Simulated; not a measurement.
Consider GdSn2Au2, space group I4/mmm.

Symmetry: I4/mmm, No. 139, tetragonal system. The conventional cell has a = 4.598 Å, b = 4.598 Å, c = 11.508 Å, α = 90.00°, β = 90.00°, γ = 90.00°. Nearest to Gd lie 8 Sn at 3.53 Å and 8 Au at 3.68 Å. Nearest to Sn lie 4 Au at 2.74 Å and 1 Sn at 2.76 Å and 4 Gd at 3.53 Å. Nearest to Au lie 4 Sn at 2.74 Å and 4 Au at 3.25 Å and 4 Gd at 3.68 Å. invented: CeGe2Au2 (I4/mmm) with Gd for Ce, Sn for Ge. Farther neighbours are not listed.

```cif
data_structure
_symmetry_space_group_name_H-M 'P 1'
_symmetry_Int_Tables_number 1
_cell_length_a 6.6093
_cell_length_b 6.6093
_cell_length_c 6.6093
_cell_angle_alpha 139.286
_cell_angle_beta 139.286
_cell_angle_gamma 58.939
_cell_volume 121.67
loop_
_atom_site_label
_atom_site_type_symbol
_atom_site_fract_x
_atom_site_fract_y
_atom_site_fract_z
_atom_site_occupancy
Gd1 Gd 0.00000 0.00000 0.00000 1
Sn2 Sn 0.62005 0.62005 0.00000 1
Sn3 Sn 0.37995 0.37995 0.00000 1
Au4 Au 0.75000 0.25000 0.50000 1
Au5 Au 0.25000 0.75000 0.50000 1
```

Computed with an electronic-structure code: PBE with U = 4.8 eV on Gd f; plane-wave spin-polarised DFT, collinear, default PAW files, self-consistent single point. Run with cutoff 420 eV, 12×12×12 k-mesh, Fermi-Dirac occupations, smearing width 0.1 eV, search for lower states off, initial order ferro +, supercell matrix ([1, 0, 0], [0, 1, 0], [0, 0, 1]), starting moments 7 0 0 0 0 μB. The run is spin-polarised. Functional: PBE with U = 4.8 eV on Gd f. The program's own search for lower states was off in the run that this rests on. The 4f shell is half filled, so it carries no orbital moment to first order.

Q: Predict the site moment.

By Hund's rule a half-filled 4f shell holds seven parallel spins, so Gd carries about 7 μB. The site moments add up to 7.09 μB, near the cell's 7.14 μB; the rest lies between the atoms. Symmetry leaves 3 kinds of site among the 5 atoms, and equivalent atoms carry values of equal size. Of the site moment by atom, the largest in size is 7.16 μB, on Gd1.

Site moment by atom:

```tsv
atom	site moment (μB)
Gd1	7.16
Sn2	-0.02
Sn3	-0.02
Au4	-0.02
Au5	-0.02
```

The run (SCF, PBE+U, spin-polarised, GdSn2Au2, 5 atoms, k-mesh 12×12×12, cutoff 420 eV) took 1.9 min on 2 threads of Arm Neoverse V2, shared host.

[Logs and program files are shortened in this print: banners, set-up blocks, solver, clock and traceback lines can be left out without a mark of their own.]

[Logs are printed without paths, hosts, clocks, repeated set-up lines and the standing remarks that a program may print on its own settings, such as how far it seeks lower states.]

[Hosts, paths, dates, database ids (printed as entryN), source tags and the programs' standing remarks are cut or masked in the printed files.]

[Where a cell is said to come from a database of computed structures, the database is the Materials Project.]
